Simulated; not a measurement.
# Te2Pt (model structure) sheet: optical absorption

Wanted: the polarisability per area and the absorbance of a Te2Pt (model structure) sheet. The cell was made here by substitution or stacking, whether or not such a phase is known.

Method: DFT, PBE, plane-wave PAW, default files, scalar-relativistic, independent-particle optical response without local fields.

## 1. Set-up

The cell holds 3 atoms: 1 Pt and 2 Te. Cell: a = 4.010 Å, b = 4.010 Å, c = 28.893 Å, α = 90.0°, β = 90.0°, γ = 120.0°. All Pd replaced by Pt in a single layer of Te2Pd. Vacuum lies along c. The height across the vacuum is the one that the program set for its solve, not the one typed.

Structure file:

```cif
data_structure
_symmetry_space_group_name_H-M 'P 1'
_symmetry_Int_Tables_number 1
_cell_length_a 4.0102
_cell_length_b 4.0102
_cell_length_c 28.8928
_cell_angle_alpha 90.000
_cell_angle_beta 90.000
_cell_angle_gamma 120.000
_cell_volume 402.40
loop_
_atom_site_label
_atom_site_type_symbol
_atom_site_fract_x
_atom_site_fract_y
_atom_site_fract_z
_atom_site_occupancy
Pt1 Pt 0.33333 0.66667 0.32124 1
Te2 Te 0.00000 0.00000 0.36531 1
Te3 Te 0.66667 0.33333 0.27717 1
```

## 2. Relaxation

Spectra hang on bond lengths, so the cell is first brought to its minimum.

This step: DFT, PBE, plane-wave PAW, default files, scalar-relativistic, relaxation.

input.yaml

```yaml
crystal:
  lattice:
    - [4.01023843, 0.0, 0.0]
    - [-2.00511922, 3.47296836, 0.0]
    - [0.0, 0.0, 18.5631]
  atoms:
    - { symbol: Pt, position: [0.33333333, 0.66666667, 0.5] }
    - { symbol: Te, position: [0.0, 0.0, 0.56858834] }
    - { symbol: Te, position: [0.66666667, 0.33333333, 0.43141166] }
  periodic: [true, true, false]
kpoints:
  mp_grid: { grid: [8, 8, 1] }
scf:
  occupations: { method: fermi_dirac, width: 0.05 }
hamiltonian:
  xc: pbe
  pseudopotentials: { kind: paw }
output:
  forces: true
  stress: true
relax:
  f_tol: 0.02
  max_steps: 50
  cell: {}
```

On the command line:

```sh
$ dft run input.yaml --threads 4 --pin off --max-ram 8192MiB --backend cpu --events-out ev --progress --plain --runs-dir out
```

Numbers of over 12 decimals in the logs are rounded to 6 here.

What it wrote:

```text
Warning: crystal.periodic: the lattice vector that does not repeat stood 0.000° off the slab's normal, 18.563 Å along it as the deck builds it. The run solves the slab on a vector along the normal, 28.893 Å long, with every atom where it was (on the deck's vector they left 16.02 Å outside them, and the widest stretch free of ions among them is 1.27 Å). A fractional position that the run reports is one of the run's ce [...]
crystal.periodic: the lattice vector that does not repeat stood 0.000° off the slab's normal, 18.563 Å along it as the deck builds it. The run solves the slab on a vector along the normal, 28.893 Å long, with every atom where it was (on the deck's vector they left 16.02 Å outside them, and the widest stretch free of ions among them is 1.27 Å). A fractional position that the run reports is one of the run's cell, which [...]
Engine: dft, x86_64-unknown-linux-gnu
Pseudopotentials: kind: paw
Pseudopotential: Pt, paw, valence charge 18, recommended cutoff 420 eV (normal), Pt.paw
Pseudopotential: Te, paw, valence charge 16, recommended cutoff 420 eV (normal), Te.paw
Functional definition: PBE
  parameter kappa = 0.804
  parameter beta = 0.066725
  exchange = pbe_x(kappa = kappa, mu = beta*pi^2/3)
  correlation = pbe_c(beta = beta)
Crystal: 3 atoms, lattice volume = 402.403 Å³
Basis set: ecut = 420 eV, 7873 PW (Γ), exchange–correlation on 54×54×400 points (8 copies of the dense FFT grid, shifted against one another)
Bands: 30, of which v1, the nominal top of the filled ones, is band 25 counted from 1 (24 counted from 0)
Symmetry: 12 space group operations
Space group: P-3m1 (ITA 164), of the structure as read, at distance tolerance 7.4e-5 Å
k-points: 10 of 64
Non-local potential: Pt, projectors of the file, l = 0: 3, l = 1: 2, l = 2: 2, l = 3: 1
Non-local potential: Te, projectors of the file, l = 0: 2, l = 1: 2, l = 2: 2, l = 3: 2
PAW form: soft (Blöchl's): semilocal exchange-correlation on the pseudo side does not see the compensation charge
PAW one-centre angular grid: Pt, 590 points (default); XC on 64 Gauss nodes
PAW one-centre angular grid: Te, 590 points (default); XC on 64 Gauss nodes
Initial density: superposition of atomic densities (neutral atoms: chi_scale 0, normalization atom), corrected by the library's trained network
Initial wavefunctions: pseudopotential atomic-orbital guess
Functional: x = pbe(κ = 0.804, μ = 0.219515), c = pbe(β = 0.066725)
SCF iter   1: F=—  HF=-26483.850215 eV  |F-HF|=—  |Δ(HF+E_count)|=         —  Δρ=1.34e-3  dr2=8.39e-3  ethr=1.77e-3  ⟨swp⟩=15.4  Hψ=2166  notcnv=0
preconditioner: auto → Resta (q_TF=auto, 1.927 Å⁻¹)  ε∞=2.0  [insulator: Δε(μ)=0.808 eV  Ē_g=8.672 eV  σ=0.050 eV  W_gap=1.00  n_scr=58 (ndim 8)  ℏωp=8.7 eV  f_vac=0.773  D(μ)=0.00/eV (n_scr^D=0)  ε∞_Penn≈2.0  vacuum switching on, ρ_ref=5.5e-3 e/Å³]
SCF iter   2: F=—  HF=-26483.845994 eV  |F-HF|=—  |Δ(HF+E_count)|=   4.22e-3  Δρ=6.83e-4  dr2=3.74e-3  ethr=1.68e-5  ⟨swp⟩=3.7  Hψ=883  notcnv=0  defer=1
SCF iter   3: F=—  HF=-26483.845750 eV  |F-HF|=—  |Δ(HF+E_count)|=   2.44e-4  Δρ=3.64e-4  dr2=4.23e-4  ethr=7.47e-6  ⟨swp⟩=2.8  Hψ=481  notcnv=0  defer=1
SCF iter   4: F=—  HF=-26483.846012 eV  |F-HF|=—  |Δ(HF+E_count)|=   2.61e-4  Δρ=1.27e-4  dr2=3.53e-5  ethr=8.46e-7  ⟨swp⟩=3.0  Hψ=571  notcnv=0  defer=1
SCF iter   5: F=—  HF=-26483.846056 eV  |F-HF|=—  |Δ(HF+E_count)|=   4.47e-5  Δρ=2.95e-5  dr2=2.54e-6  ethr=7.06e-8  ⟨swp⟩=3.2  Hψ=605  notcnv=0  defer=1
SCF iter   6: F=—  HF=-26483.846062 eV  |F-HF|=—  |Δ(HF+E_count)|=   5.34e-6  Δρ=4.84e-6  dr2=1.34e-7  ethr=5.08e-9  ⟨swp⟩=3.3  Hψ=665  notcnv=0  defer=1
SCF iter   7: F=-26483.846062 eV  HF=-26483.846062 eV  |F-HF|=7.48e-9  |Δ(HF+E_count)|=   4.93e-8  Δρ=7.35e-7  dr2=4.08e-9  ethr=2.00e-10  ⟨swp⟩=7.0  Hψ=1328  notcnv=0
SCF 1 converged in 7 iterations: F = -26483.846062 eV  dr2 = 4.08e-9
  greatest PAW one-centre occupation: 1.000 electrons in one spin orbital (limit 2), on the Pt atom at site 0 (counted from 0), in its partial waves of l = 0
relax step   1: F+E_penalty+E_count = -26483.84606189 eV  Δ(F+E_penalty+E_count) = +0.000e0 eV  max|allowed force component| = 1.459e0 eV/Å  Δτ_max = 0.0000 Å  P = +3.957 N/m  Ω = 402.403 Å³  fix = [c, alpha, beta]  reactions: c +0.000 N/m  (7 SCF iters, dr2 threshold 1.00e-7 eV, accepted)
Crystal: 3 atoms, lattice volume = 407.036 Å³
Basis set: ecut = 420 eV, 7981 PW (Γ), exchange–correlation on 54×54×400 points (8 copies of the dense FFT grid, shifted against one another)
Initial density: handed on by an earlier stage of this run
Initial wavefunctions: those handed on with the density
iter 1 solved again at ethr=1.27e-4 eV; its pass at ethr=3.10e-3 eV (dr2=6.33e-2 eV) is discarded
SCF iter   1: F=—  HF=-26483.960460 eV  |F-HF|=—  |Δ(HF+E_count)|=         —  Δρ=4.63e-3  dr2=6.73e-2  ethr=1.27e-4  ⟨swp⟩=2.3  Hψ=2187  notcnv=0
preconditioner: auto → Resta (q_TF=auto, 1.924 Å⁻¹)  ε∞=2.2  [insulator: Δε(μ)=0.580 eV  Ē_g=8.017 eV  σ=0.050 eV  W_gap=0.99  n_scr=58 (ndim 8)  ℏωp=8.6 eV  f_vac=0.758  D(μ)=0.02/eV (n_scr^D=0)  ε∞_Penn≈2.2  vacuum switching on, ρ_ref=4.7e-3 e/Å³]
SCF iter   2: F=—  HF=-26483.952651 eV  |F-HF|=—  |Δ(HF+E_count)|=   7.81e-3  Δρ=2.74e-3  dr2=2.32e-2  ethr=1.27e-4  ⟨swp⟩=3.9  Hψ=673  notcnv=0
SCF iter   3: F=—  HF=-26483.953541 eV  |F-HF|=—  |Δ(HF+E_count)|=   8.90e-4  Δρ=1.71e-3  dr2=1.72e-2  ethr=4.64e-5  ⟨swp⟩=2.8  Hψ=481  notcnv=0
SCF iter   4: F=—  HF=-26483.951603 eV  |F-HF|=—  |Δ(HF+E_count)|=   1.94e-3  Δρ=4.30e-4  dr2=6.88e-4  ethr=3.45e-5  ⟨swp⟩=2.9  Hψ=512  notcnv=0
SCF iter   5: F=—  HF=-26483.951635 eV  |F-HF|=—  |Δ(HF+E_count)|=   3.23e-5  Δρ=1.00e-4  dr2=3.64e-5  ethr=1.38e-6  ⟨swp⟩=3.1  Hψ=525  notcnv=0
SCF iter   6: F=—  HF=-26483.951620 eV  |F-HF|=—  |Δ(HF+E_count)|=   1.48e-5  Δρ=2.32e-5  dr2=2.72e-6  ethr=7.29e-8  ⟨swp⟩=3.4  Hψ=589  notcnv=0
SCF iter   7: F=-26483.951622 eV  HF=-26483.951622 eV  |F-HF|=2.11e-8  |Δ(HF+E_count)|=   1.20e-6  Δρ=4.97e-6  dr2=1.11e-7  ethr=6.00e-10  ⟨swp⟩=5.5  Hψ=1618  notcnv=0
SCF 2 converged in 7 iterations: F = -26483.951622 eV  dr2 = 1.11e-7
relax step   2: F+E_penalty+E_count = -26483.95162169 eV  Δ(F+E_penalty+E_count) = -1.056e-1 eV  max|allowed force component| = 7.953e-1 eV/Å  Δτ_max = 0.1949 Å  P = -2.022 N/m  Ω = 407.036 Å³  energy of the carried Pulay correction = -2.262e-4 eV  fix = [c, alpha, beta]  reactions: c -0.000 N/m  (7 SCF iters, dr2 threshold 3.00e-7 eV, accepted)
Crystal: 3 atoms, lattice volume = 406.210 Å³
iter 1 solved again at ethr=2.30e-5 eV; its pass at ethr=3.10e-3 eV (dr2=1.15e-2 eV) is discarded
SCF iter   1: F=—  HF=-26484.021796 eV  |F-HF|=—  |Δ(HF+E_count)|=         —  Δρ=1.83e-3  dr2=9.40e-3  ethr=2.30e-5  ⟨swp⟩=2.3  Hψ=1823  notcnv=0
preconditioner: auto → Resta (q_TF=auto, 1.924 Å⁻¹)  ε∞=2.1  [insulator: Δε(μ)=0.795 eV  Ē_g=8.202 eV  σ=0.050 eV  W_gap=1.00  n_scr=58 (ndim 8)  ℏωp=8.6 eV  f_vac=0.766  D(μ)=0.00/eV (n_scr^D=0)  ε∞_Penn≈2.1  vacuum switching on, ρ_ref=4.9e-3 e/Å³]
SCF iter   2: F=—  HF=-26484.020285 eV  |F-HF|=—  |Δ(HF+E_count)|=   1.51e-3  Δρ=1.02e-3  dr2=2.50e-3  ethr=1.88e-5  ⟨swp⟩=3.2  Hψ=534  notcnv=0
SCF iter   3: F=—  HF=-26484.020329 eV  |F-HF|=—  |Δ(HF+E_count)|=   4.42e-5  Δρ=5.66e-4  dr2=1.74e-3  ethr=5.00e-6  ⟨swp⟩=2.7  Hψ=459  notcnv=0
SCF iter   4: F=—  HF=-26484.020123 eV  |F-HF|=—  |Δ(HF+E_count)|=   2.06e-4  Δρ=1.39e-4  dr2=8.96e-5  ethr=3.48e-6  ⟨swp⟩=2.7  Hψ=425  notcnv=0
SCF iter   5: F=—  HF=-26484.020092 eV  |F-HF|=—  |Δ(HF+E_count)|=   3.05e-5  Δρ=3.47e-5  dr2=3.48e-6  ethr=1.79e-7  ⟨swp⟩=3.2  Hψ=542  notcnv=0
SCF iter   6: F=—  HF=-26484.020093 eV  |F-HF|=—  |Δ(HF+E_count)|=   1.33e-6  Δρ=6.98e-6  dr2=3.53e-7  ethr=6.95e-9  ⟨swp⟩=3.8  Hψ=691  notcnv=0
SCF iter   7: F=-26484.020094 eV  HF=-26484.020094 eV  |F-HF|=5.80e-9  |Δ(HF+E_count)|=   5.31e-8  Δρ=2.15e-6  dr2=2.39e-8  ethr=6.00e-10  ⟨swp⟩=7.0  Hψ=1248  notcnv=0
SCF 3 converged in 7 iterations: F = -26484.020094 eV  dr2 = 2.39e-8
relax step   3: F+E_penalty+E_count = -26484.02009354 eV  Δ(F+E_penalty+E_count) = -6.847e-2 eV  max|allowed force component| = 3.174e-2 eV/Å  Δτ_max = 0.0781 Å  P = -0.207 N/m  Ω = 406.210 Å³  energy of the carried Pulay correction = -1.860e-4 eV  fix = [c, alpha, beta]  reactions: c -0.000 N/m  (7 SCF iters, dr2 threshold 3.00e-7 eV, accepted)
[...]
relax step   4: F+E_penalty+E_count = -26484.02039921 eV  Δ(F+E_penalty+E_count) = -3.057e-4 eV  max|allowed force component| = 4.341e-3 eV/Å  Δτ_max = 0.0012 Å  P = -0.032 N/m  Ω = 405.323 Å³  energy of the carried Pulay correction = -1.428e-4 eV  fix = [c, alpha, beta]  reactions: c -0.000 N/m  (5 SCF iters, dr2 threshold 6.81e-8 eV, accepted)
Initial wavefunctions: pseudopotential atomic-orbital guess (no wavefunctions were taken with the density)
iter 1 solved again at ethr=2.16e-6 eV; its pass at ethr=3.10e-3 eV (dr2=1.08e-3 eV) is discarded
SCF iter   1: F=—  HF=-26484.018902 eV  |F-HF|=—  |Δ(HF+E_count)|=         —  Δρ=5.03e-5  dr2=3.45e-7  ethr=2.16e-6  ⟨swp⟩=5.3  Hψ=2993  notcnv=0
eigensolver tolerance schedule: the retry pair's looser diagonalisation over-reported the residual by 3121.77 of it (diagonalisation noise at an unbounded share of the residual, at the tolerance the schedule requests for it); recorded, not acted on — ethr = c·dr2/N_el stays at c = 1.0e-1
preconditioner: auto → Resta (q_TF=auto, 1.925 Å⁻¹)  ε∞=2.1  [insulator: Δε(μ)=0.799 eV  Ē_g=8.229 eV  σ=0.050 eV  W_gap=1.00  n_scr=58 (ndim 8)  ℏωp=8.7 eV  f_vac=0.766  D(μ)=0.00/eV (n_scr^D=0)  ε∞_Penn≈2.1  vacuum switching on, ρ_ref=4.9e-3 e/Å³]
SCF iter   2: F=—  HF=-26484.019937 eV  |F-HF|=—  |Δ(HF+E_count)|=   1.03e-3  Δρ=2.57e-5  dr2=3.50e-7  ethr=6.91e-10  ⟨swp⟩=5.0  Hψ=1012  notcnv=0
SCF iter   3: F=—  HF=-26484.020229 eV  |F-HF|=—  |Δ(HF+E_count)|=   2.92e-4  Δρ=1.61e-5  dr2=8.67e-8  ethr=6.91e-10  ⟨swp⟩=3.2  Hψ=499  notcnv=0
SCF iter   4: F=—  HF=-26484.020434 eV  |F-HF|=—  |Δ(HF+E_count)|=   2.06e-4  Δρ=7.63e-6  dr2=2.56e-8  ethr=1.73e-10  ⟨swp⟩=3.2  Hψ=467  notcnv=0
SCF iter   5: F=—  HF=-26484.020526 eV  |F-HF|=—  |Δ(HF+E_count)|=   9.13e-5  Δρ=1.77e-6  dr2=4.37e-9  ethr=5.11e-11  ⟨swp⟩=3.4  Hψ=461  notcnv=0
SCF iter   6: F=—  HF=-26484.020537 eV  |F-HF|=—  |Δ(HF+E_count)|=   1.11e-5  Δρ=2.95e-7  dr2=3.82e-10  ethr=8.75e-12  ⟨swp⟩=3.4  Hψ=490  notcnv=0
SCF iter   7: F=-26484.020537 eV  HF=-26484.020537 eV  |F-HF|=6.27e-9  |Δ(HF+E_count)|=   5.31e-7  Δρ=4.95e-8  dr2=1.75e-11  ethr=1.00e-12  ⟨swp⟩=9.0  Hψ=2103  notcnv=0
SCF 5 converged in 7 iterations: F = -26484.020537 eV  dr2 = 1.75e-11
relax step   5: F+E_penalty+E_count = -26484.02053736 eV  Δ(F+E_penalty+E_count) = -1.382e-4 eV  max|allowed force component| = 4.320e-3 eV/Å  Δτ_max = 0.0000 Å  P = -0.033 N/m  Ω = 405.323 Å³  fix = [c, alpha, beta]  reactions: c -0.000 N/m  stress off target by 3.34e-2 N/m on what of the cell is left free  SCF on the basis re-selected at this cell (its energy is not comparable with the rows above)  (7 SCF iters)
basis re-selected at this cell: Δ(F+E_penalty+E_count) = -1.382e-4 eV, ΔP = -0.002 N/m vs the last step (what re-selecting the basis moved, of the pressure what is left beyond the Pulay correction that the steps carried, after the strain that the cell walked since its last selection, with what the two solves' SCF thresholds leave and, on support functions, any second-order correction that the steps lacked; it is no m [...]
SCF converged after 7 iterations
Free energy (F): -26484.020537 eV
Harris-Foulkes:  -26484.020537 eV  (|F-HF|=6.27e-9)
Internal energy: -26484.020486 eV  (E = F + TS)
E sigma→0 (E₀):  -26484.020512 eV
Entropy (-TS):   -0.000051 eV (-0.017 meV/atom)
Fermi energy:    -4.414207 eV
--- Per-component energies (eV) ---
  E_band       = -1593.345107
  E_kinetic    = 998.408050
  E_local      = -98394.221542  (includes V_loc(G=0)·N_el)
  E_nonlocal   = -421.764805
  E_hartree    = 48892.228760
  E_xc         = -510.142840
  E_vxc        = -510.755831  (∫ρ·V_xc dr)
  E_paw        = -18779.164934  (= ΣΔE_a)
  E_vpaw       = -1049.469385  (= ΣTr[D̂ρ^β])
  E_aug_tail   = -0.000130  (compensation charges beyond the density's cutoff)
  E_ewald      = 41730.636956
  E_smearing   = -0.000051  (= −TS)
  E_closure    = 0.000000  (closes the sum)
  Σ components = -26484.020537   (vs F -26484.020537, Δ=0.00e0)
--- Forces (eV/Å), atoms counted from 1 ---
  atom   1  Pt     0.00000000     0.00000000     0.00000000
  atom   2  Te    -0.00000000    -0.00000000     0.00432043
  atom   3  Te     0.00000000     0.00000000    -0.00432043
  max |Σ_I F_I| component: 2.89e-19 eV/Å
--- 2D stress c σ (N/m, compression-positive) ---
       -0.033391       0.000000       0.000000
        0.000000      -0.033391      -0.000000
        0.000000      -0.000000      -0.000000
  P = ½ c Tr σ = -0.0334 N/m
--- Relaxed structure (4 steps of the walk, 4 accepted, 1 SCFs on fresh bases) ---
  F+E_penalty+E_count = -26484.02053736 eV   max|allowed force component| = 4.320e-3 eV/Å   (the final SCF, on the basis selected at the relaxed cell)
  cell:  # Å, volume = 405.3232 Å³
    - [4.024762, 2.8972062966973815e-9, 0]
    - [-2.012381, 3.485546, 0]
    - [0, 0, 28.892849]
  atoms:
    - { symbol: Pt, position: [0.333333, 0.666667, 0.321240] }
    - { symbol: Te, position: [0, -2.1339600990034733e-18, 0.369309] }
    - { symbol: Te, position: [0.666667, 0.333333, 0.273172] }
```

Run time: 6.7 s. Hardware: 4 threads of Intel Xeon Platinum 8488C (Sapphire Rapids), shared host; peak memory 0.8 GiB; 25 s of CPU time.

With the open boundary the program solves in a cell lengthened to 28.9 Å along the normal; volumes below are of that cell.

Relaxation path:

```csv
step,energy less that of the first step (eV),largest force component (eV/Å),volume (Å³)
1,0.0000,1.4592,402.40
2,-0.1056,0.7953,407.04
3,-0.1740,0.0317,406.21
4,-0.1743,0.0043,405.32
5*,-0.1745,0.0043,405.32
```

Relaxation steps marked * repeat the geometry before them on a plane-wave basis chosen anew for their cell, so energy and pressure can jump there.

Forces are held to the 12 operations that the run works with; a distortion that breaks them can't arise in this run.

```csv
cell as run,before,after,change
a (Å),4.010,4.025,+0.4 %
b (Å),4.010,4.025,+0.4 %
```

The atoms that moved most (Å, along periodic axes as changes of fractional coordinates times the final cell, across vacuum about the mean position):

```csv
atom,dx,dy,dz,length
Te2,0.000,0.000,0.116,0.116
Te3,0.000,0.000,-0.116,0.116
```

The relaxed structure:

```xyz
3
Lattice="4.0248 0.0000 0.0000 -2.0124 3.4855 0.0000 0.0000 0.0000 28.8928" Properties=species:S:1:pos:R:3
Pt    0.0000    2.3237    9.2816
Te    0.0000    0.0000   10.6704
Te    2.0124    1.1618    7.8927
```

The relaxation ends with a largest force component of 0.0043 eV/Å.

(Continued in part 2 of 2.)

[Logs are printed without paths, hosts, clocks, repeated set-up lines and the standing remarks that a program may print on its own settings, such as how far it seeks lower states.]

[Hosts, paths, dates, database ids (printed as entryN), source tags and the programs' standing remarks are cut or masked in the printed files.]
